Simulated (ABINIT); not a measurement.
# AlP (F-43m): a self-consistent loop beyond G0W0, cycle by cycle, part 3 of 3

How far does self-consistency move the gap of AlP (F-43m)?

ABINIT 10.8.3; PBE and many-body steps on it, plane waves. Known limits of the many-body steps: not at the basis limit; coarse k mesh.

So far. Step 11 (evGW, cycle 1): Against G0W0 in ABINIT (4×4×4 mesh, 110 bands, screening to 130.6 eV, Godby-Needs plasmon pole), the gap moves by +0.281 eV. Step 14 (evGW, cycle 2): Against the cycle before, the gap moves by +0.017 eV.

The database entry behind the starting cell differs from later determinations by our own check (0.1 to 0.3 % short, probably kX units), so it need not match the best structure at ambient conditions.

## Step 15: Screening, 4×4×4 mesh, 110 bands, screening to 130.6 eV

This step: RPA screening on PBE, plane waves, norm-conserving pseudopotentials.

Input file run.abi:

```
acell 3*1.0 Angstrom
rprim 
  -0.000000000000 2.725500000000 2.725500000000
  2.725500000000 -0.000000000000 2.725500000000
  2.725500000000 2.725500000000 -0.000000000000
ntypat 2
znucl 13 15
natom 2
typat 1 2
xred 
  0.000000000000 0.000000000000 0.000000000000
  0.250000000000 0.250000000000 0.250000000000
pp_dirpath "pseudos"
pseudos "Al.upf, P.upf"
ecut 18
ngkpt 4 4 4
nshiftk 1
shiftk 0 0 0
kptopt 1
chksymbreak 0
istwfk *1
occopt 1
irdwfk 1
optdriver 3
nband 110
ecuteps 4.8
inclvkb 2
awtr 1
symchi 1
gwcalctyp 10
mbpt_sciss 1.265 eV
nqptdm 1
qptdm 
  0 0 0
indata_prefix "in"
outdata_prefix "out"
tmpdata_prefix "tmp"
```

On the command line:

```console
OMP_NUM_THREADS=1 mpirun -n 4 abinit run.abi > log
```

What it wrote:

```text
.Version 10.8.3 of ABINIT. v10.8.2 released Aug 2026.

 Symmetries : space group F-4 3 m (#216); Bravais cF (face-center cubic)
[... echo of the input left out ...]
== DATASET  1 ==================================================================
-   mpi_nproc: 4, omp_nthreads: 1 (-1 if OMP is not activated)

--- !DatasetInfo
iteration_state: {dtset: 1, }
dimensions: {natom: 2, nkpt: 8, mband: 110, nsppol: 1, nspinor: 1, nspden: 1, mpw: 1008, }
cutoff_energies: {ecut:  18.0, pawecutdg:  -1.0, }
[...]
[... chi0 elements left out ...]
 For q-point:  0.000010 0.000020 0.000030
  dielectric constant =   8.6659
  dielectric constant without local fields =   9.7075

  Average fulfillment of the sum rule on Im[epsilon] for q-point    1 :     93.80  [%]
[... wings left out ...]
== END DATASET(S) ==============================================================
================================================================================

 -outvars: echo values of variables after computation  --------
           etotal      0.0000000000E+00
            nband         110
             nkpt           8
          spgroup         216
 [... the other variables as echoed above ...]

 Calculation completed.
```

It took 2.2 s on 4 MPI ranks of Arm Neoverse V2, shared host; peak memory 0.13 GiB; 8.4 s of CPU time.

Numbers from this step:

```
ε∞ with local fields, on this mesh, along the program's q direction : 8.666
the same without local fields                                       : 9.707
plasma frequency                                                    : 16.51 eV
plane waves in the screening matrix                                 : 137
```

This screening uses the functional's bands under a rigid shift, the mean opening of the cycle before.

## Step 16: Screening, 4×4×4 mesh, 110 bands, screening to 130.6 eV

This step: RPA screening on PBE from quasiparticle energies, plane waves, norm-conserving pseudopotentials.

run.abi, as its differences from that of step 15:

```diff
@@ -29,7 +29,13 @@
 symchi 1
+irdqps 1
 gwcalctyp 10
-mbpt_sciss 1.265 eV
-nqptdm 1
+nqptdm 7
 qptdm 
-  0 0 0
+  0.2500000000 0.0000000000 0.0000000000
+  0.5000000000 0.0000000000 0.0000000000
+  0.2500000000 0.2500000000 0.0000000000
+  0.5000000000 0.2500000000 0.0000000000
+  -0.2500000000 0.2500000000 0.0000000000
+  0.5000000000 0.5000000000 0.0000000000
+  -0.2500000000 0.5000000000 0.2500000000
 indata_prefix "in"
```

Input file mrgscr.stdin:

```
2
merged
q0_SCR
out_SCR
1
```

On the command line:

```console
OMP_NUM_THREADS=1 mpirun -n 4 abinit run.abi > log; mrgscr < mrgscr.stdin
```

What it wrote:

```text
.Version 10.8.3 of ABINIT. v10.8.2 released Aug 2026.

 Symmetries : space group F-4 3 m (#216); Bravais cF (face-center cubic)
[... echo of the input left out ...]
== DATASET  1 ==================================================================
-   mpi_nproc: 4, omp_nthreads: 1 (-1 if OMP is not activated)

--- !DatasetInfo
iteration_state: {dtset: 1, }
dimensions: {natom: 2, nkpt: 8, mband: 110, nsppol: 1, nspinor: 1, nspden: 1, mpw: 1008, }
cutoff_energies: {ecut:  18.0, pawecutdg:  -1.0, }
[...]
q-point number  1        q = ( 0.250000, 0.000000, 0.000000) [r.l.u.]
--------------------------------------------------------------------------------
[... chi0 elements left out ...]
  Average fulfillment of the sum rule on Im[epsilon] for q-point    2 :    103.21  [%]

--------------------------------------------------------------------------------
  q-point number  2        q = ( 0.500000, 0.000000, 0.000000) [r.l.u.]
--------------------------------------------------------------------------------
[... chi0 elements left out ...]
  Average fulfillment of the sum rule on Im[epsilon] for q-point    3 :     97.77  [%]

 [... 5 further q-points ...]
```

Wall time 5.6 s (4 MPI ranks); peak memory 0.47 GiB.

This step gave:

- plasma frequency: 16.51 eV
- plane waves in the screening matrix: 137

This screening reads the quasiparticle levels of the cycle before.

## Step 17: evGW, cycle 3

This step: evGW on PBE, plane waves, norm-conserving pseudopotentials.

run.abi, as its differences from that of step 16:

```diff
@@ -23,12 +23,10 @@
 irdwfk 1
-optdriver 3
+optdriver 4
 nband 110
-ecuteps 4.8
-inclvkb 2
-awtr 1
-symchi 1
-irdqps 1
 gwcalctyp 10
-nqptdm 7
-qptdm 
+ecutsigx 18
+symsigma 1
+nkptgw 8
+kptgw 
+  0.0000000000 0.0000000000 0.0000000000
   0.2500000000 0.0000000000 0.0000000000
@@ -40,2 +38,15 @@
   -0.2500000000 0.5000000000 0.2500000000
+bdgw 
+  1 8
+  1 8
+  1 8
+  1 8
+  1 8
+  1 8
+  1 8
+  1 8
+ecuteps 4.8
+irdscr 1
+ppmodel 1
+irdqps 1
 indata_prefix "in"
```

On the command line:

```console
OMP_NUM_THREADS=1 mpirun -n 4 abinit run.abi > log
```

What it wrote:

```text
.Version 10.8.3 of ABINIT. v10.8.2 released Aug 2026.

 Symmetries : space group F-4 3 m (#216); Bravais cF (face-center cubic)
[... echo of the input left out ...]
== DATASET  1 ==================================================================
-   mpi_nproc: 4, omp_nthreads: 1 (-1 if OMP is not activated)

--- !DatasetInfo
iteration_state: {dtset: 1, }
dimensions: {natom: 2, nkpt: 8, mband: 110, nsppol: 1, nspinor: 1, nspden: 1, mpw: 1008, }
cutoff_energies: {ecut:  18.0, pawecutdg:  -1.0, }
[...]
.  kptgw no:  3; Maximum DeltaE = (  -0.149   0.009) for band index:  1
[...]
.  kptgw no:  7; Maximum DeltaE = (  -0.187   0.000) for band index:  1
.  kptgw no:  8; Maximum DeltaE = (  -0.137   0.010) for band index:  1

== END DATASET(S) ==============================================================
================================================================================

 -outvars: echo values of variables after computation  --------
           etotal      0.0000000000E+00
            nband         110
             nkpt           8
          spgroup         216
 [... the other variables as echoed above ...]

 Calculation completed.
```

Wall time 31 s (4 MPI ranks); peak memory 0.55 GiB.

Numbers from this step:

```yaml
quasiparticle_gap_on_the_mesh: 2.606 eV
gap_of_the_density_functional_on_the_mesh: 1.564 eV
k_of_the_valence_top: 0, 0, 0
k_of_the_conduction_bottom: 0.5, 0.5, 0
least_direct_quasiparticle_gap_on_the_computed_points: 4.561 eV
```

Against the cycle before, the gap moves by +0.000 eV.

## Step 18: Side by side

Times are wall times on 4 MPI ranks of Arm Neoverse V2, shared host, good to a factor of about two. A run's time includes the screening step that it read.

```
           run   mesh  bands  screening cutoff (eV)  DFT gap (eV)  gap on the mesh (eV)  direct (eV)  ε∞ used  time
          G0W0  4×4×4    110                  130.6         1.564                 2.308        4.222    10.70  10 s
evGW0, cycle 1  4×4×4    110                  130.6         1.564                 2.531        4.490    10.70  37 s
evGW0, cycle 2  4×4×4    110                  130.6         1.564                 2.424        4.353    10.70  37 s
evGW0, cycle 3  4×4×4    110                  130.6         1.564                 2.437        4.370    10.70  37 s
evGW0, cycle 4  4×4×4    110                  130.6         1.564                 2.435        4.368    10.70  37 s
 evGW, cycle 1  4×4×4    110                  130.6         1.564                 2.589        4.545     8.93  39 s
 evGW, cycle 2  4×4×4    110                  130.6         1.564                 2.606        4.560     8.69  38 s
 evGW, cycle 3  4×4×4    110                  130.6         1.564                 2.606        4.561     8.67  38 s
```

## Step 19: Results

```
G0W0           : 2.308 eV
evGW0, cycle 1 : 2.531 eV
evGW0, cycle 2 : 2.424 eV
evGW0, cycle 3 : 2.437 eV
evGW0, cycle 4 : 2.435 eV
evGW, cycle 1  : 2.589 eV
evGW, cycle 2  : 2.606 eV
evGW, cycle 3  : 2.606 eV
known limits   : not at the basis limit; coarse k mesh
```

**Reading.** Only the bands that the input lists are updated; the others, empty or deep, keep the functional's energies or take a rigid shift. The evGW loop starts from the last levels of evGW0, so its cycles and time come on top of those. evGW0 ends at 2.43 eV, +0.13 eV from G0W0, after 4 cycles that took 2.1 min beside the first screening; the last moved the gap by 0.002 eV. evGW ends at 2.61 eV, +0.30 eV from G0W0, after 3 cycles that took 1.9 min beside the first screening; the last moved the gap by 0.000 eV. The first cycle of evGW0 takes the full correction, without the factor Z, so it overshoots the one-shot value. Bands and cutoff are finite, so the gap is not at the basis limit. The miss can reach some tenths of an eV and take either sign; the mesh is an error of its own. The 4×4×4 mesh is coarse for this cell, which bears on the long-range parts of exchange and screening. In the updated screening the q = 0 part is built from Kohn-Sham bands under a rigid shift, the other q from the quasiparticle levels.

[Paths, hosts, dates, memory and timing lines, banners, echoed tables and standing remarks are left out of the program output.]

[Logs are printed without paths, hosts, clocks, repeated set-up lines and the standing remarks that a program may print on its own settings, such as how far it seeks lower states.]

[Runs of the session that timed out or met a known fault of the program may be left out.]

[Hosts, paths, dates, database ids (printed as entryN), source tags and the programs' standing remarks are cut or masked in the printed files.]

[G0W0 gaps are taken among the corrected bands and points alone; a level outside them can change the order at an edge.]

[Where the unnamed code stands beside ABINIT at settings called matched, ABINIT's density can come from a denser mesh and the files from another edition; pairs whose starting gaps differed by over 0.03 eV were left out, so agreement reads better than it is.]
